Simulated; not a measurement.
In doubt: one-shot GW on d or f shells is unsure, so the values of those runs are not to be relied on.

A series of runs on Cs2AgBiF6 (Fm-3m).

It takes space group Fm-3m (No. 225, cubic). Conventional cell: a = 9.348 Å, b = 9.348 Å, c = 9.348 Å, α = 90.00°, β = 90.00°, γ = 90.00°. Cs has 12 F at 3.31 Å nearest. Ag has 6 F at 2.42 Å nearest. Nearest to Bi lie 6 F at 2.26 Å. Nearest to F lie 1 Bi at 2.26 Å and 1 Ag at 2.42 Å and 4 Cs at 3.31 Å. Farther neighbours and most contacts between anions are not listed.

```xyz
10
Lattice="0.0000 4.6741 4.6741 4.6741 0.0000 4.6741 4.6741 4.6741 0.0000" Properties=species:S:1:pos:R:3 pbc="T T T"
Cs    7.0111    7.0111    7.0111
Cs    2.3370    2.3370    2.3370
Ag    4.6741    4.6741    4.6741
Bi    0.0000    0.0000    0.0000
F     2.2554    4.6741    4.6741
F     4.6741    4.6741    2.2554
F     7.0927    4.6741    4.6741
F     4.6741    2.2554    4.6741
F     4.6741    7.0927    4.6741
F     4.6741    4.6741    7.0927
```

The cell and positions are those that the Materials Project relaxed with its own functionals (PBE, PBE+U or r2SCAN), kept fixed. Spin-orbit coupling is left out unless a run names it.

Gaps on one mesh (2×2×2 mesh, 851 empty bands, screening to 150 eV, PAW set soft_1 files) as the start is changed. Program: an electronic-structure code.

```
                                  run  exact-exchange fraction  start gap (eV)  G0W0 gap (eV)
                                  PBE                        0           2.690          4.817
PBE with 10 % screened exact exchange                      0.1           3.328          5.192
PBE with 15 % screened exact exchange                     0.15           3.653          5.364
PBE with 60 % screened exact exchange                      0.6           6.679          6.644
PBE with 90 % screened exact exchange                      0.9           8.734          7.388
```

Fit the last column against the exact-exchange fraction by a straight line and predict the withheld run, PBE with 30 % screened exact exchange (exact-exchange fraction = 0.3). How good is the prediction?

Least squares: the means are x = 0.35 and y = 5.881 eV; Σ(x − x̄)(y − ȳ) = 1.668 and Σ(x − x̄)² = 0.59, so the slope is 2.827.

G0W0: 4.892 +2.8267 x eV, with an r.m.s. residual of 0.052 eV. It predicts 5.740 eV; the run gave 5.833 eV, a miss of +0.093 eV, 4 % of the range of the series. The prediction is good.

The start's gap rises by 6.73 eV per unit and the G0W0 gap by 2.83 eV, 42 % of it: G0W0 removes part of the dependence on its start, not all.

Limits: not at the basis limit; d shell near the gap, gap tends to lie low; no spin-orbit coupling; coarse k mesh.

Measured cost of this study's runs, whether or not they are used above (G0W0, Cs2AgBiF6, 10 atoms, k-mesh 2×2×2, cutoff 420 eV, 851 empty bands, screening cutoff 150 eV, contour deformation), all on 1 × NVIDIA H100 80GB HBM3 (shared by up to 6 runs) with 2 threads of AMD EPYC 7R13 (Zen 3), shared host:

| level | runs | wall time |
| --- | --- | --- |
| PBE | 1 | 18 s |
| PBE-type hybrid | 5 | 50 to 70 s each |

[Paths, hosts, dates, memory and timing lines, banners, echoed tables and standing remarks are left out of the program output.]

[Logs are printed without paths, hosts, clocks, repeated set-up lines and the standing remarks that a program may print on its own settings, such as how far it seeks lower states.]

[Runs of the session that timed out or met a known fault of the program may be left out.]

[Cells called generated may have been cut or substituted from an entry of the Crystallography Open Database or the Materials Project.]

[Hosts, paths, dates, database ids (printed as entryN), source tags and the programs' standing remarks are cut or masked in the printed files.]
